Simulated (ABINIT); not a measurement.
CdTe (F-43m), treated twice.

It takes space group F-43m (No. 216, cubic). Conventional cell: a = 6.480 Å, b = 6.480 Å, c = 6.480 Å, α = 90.00°, β = 90.00°, γ = 90.00°. Cd has 4 Te at 2.81 Å nearest. Nearest to Te lie 4 Cd at 2.81 Å. Farther neighbours and most contacts between anions are not listed.

```cif
data_structure
_symmetry_space_group_name_H-M 'P 1'
_symmetry_Int_Tables_number 1
_cell_length_a 4.5821
_cell_length_b 4.5821
_cell_length_c 4.5821
_cell_angle_alpha 60.000
_cell_angle_beta 60.000
_cell_angle_gamma 60.000
_cell_volume 68.02
loop_
_atom_site_label
_atom_site_type_symbol
_atom_site_fract_x
_atom_site_fract_y
_atom_site_fract_z
_atom_site_occupancy
Cd1 Cd 0.00000 0.00000 0.00000 1
Te2 Te 0.25000 0.25000 0.25000 1
```

The cell and positions come from the Crystallography Open Database and are kept as given unless a step says otherwise. Spin-orbit coupling is left out unless a run names it.

The first (ABINIT, G0W0 on PBE, norm-conserving files, 4×4×4 mesh, 101 bands, screening to 108.8 eV, Godby-Needs plasmon pole) moved the gap on the mesh from 0.77 eV to 1.52 eV.

Question: What gap does the second give (ABINIT, QSGW on PBE, norm-conserving files, 4×4×4 mesh, 101 bands, screening to 108.8 eV, Godby-Needs plasmon pole, carried to self-consistency)?

1.83 eV, that is +0.31 eV from the first. Updating levels and orbitals weakens the screening, and without vertex terms the gap overshoots.

The 4×4×4 mesh is coarse for this cell, which bears on the long-range parts of exchange and screening.

In the updated screening the q = 0 part is built from Kohn-Sham bands under a rigid shift, the other q from the quasiparticle levels.

Measured cost of this study's runs, whether or not they are used above (ABINIT, PBE, CdTe, 2 atoms, cutoff 47 Ha), all on 4 MPI ranks of Arm Neoverse V1, shared host:

| run | k-mesh | bands | screening cutoff | frequencies | runs | wall time |
| --- | --- | --- | --- | --- | --- | --- |
| SCF | 6×6×6 | – | – | – | 1 | 42 s |
| states at fixed density | 4×4×4 | 111 | – | – | 1 | 58 s |
| screening | 4×4×4 | 101 | 4 Ha | plasmon pole | 1 | 80 s |
| G0W0 self-energy | 4×4×4 | 101 | 4 Ha | plasmon pole | 1 | 6.8 s |
| QSGW self-energy, one cycle | 4×4×4 | 101 | 4 Ha | plasmon pole | 5 | 6.1 to 6.5 min each |
| screening, one cycle | 4×4×4 | 101 | 4 Ha | plasmon pole | 8 | 16 to 63 s each |

Each time is that of one step. Some steps read the files of earlier runs, which need not all be listed here.

[Paths, hosts, dates, memory and timing lines, banners, echoed tables and standing remarks are left out of the program output.]

[Logs are printed without paths, hosts, clocks, repeated set-up lines and the standing remarks that a program may print on its own settings, such as how far it seeks lower states.]

[Runs of the session that timed out or met a known fault of the program may be left out.]

[Hosts, paths, dates, database ids (printed as entryN), source tags and the programs' standing remarks are cut or masked in the printed files.]

[G0W0 gaps are taken among the corrected bands and points alone; a level outside them can change the order at an edge.]

[Where the unnamed code stands beside ABINIT at settings called matched, ABINIT's density can come from a denser mesh and the files from another edition; pairs whose starting gaps differed by over 0.03 eV were left out, so agreement reads better than it is.]
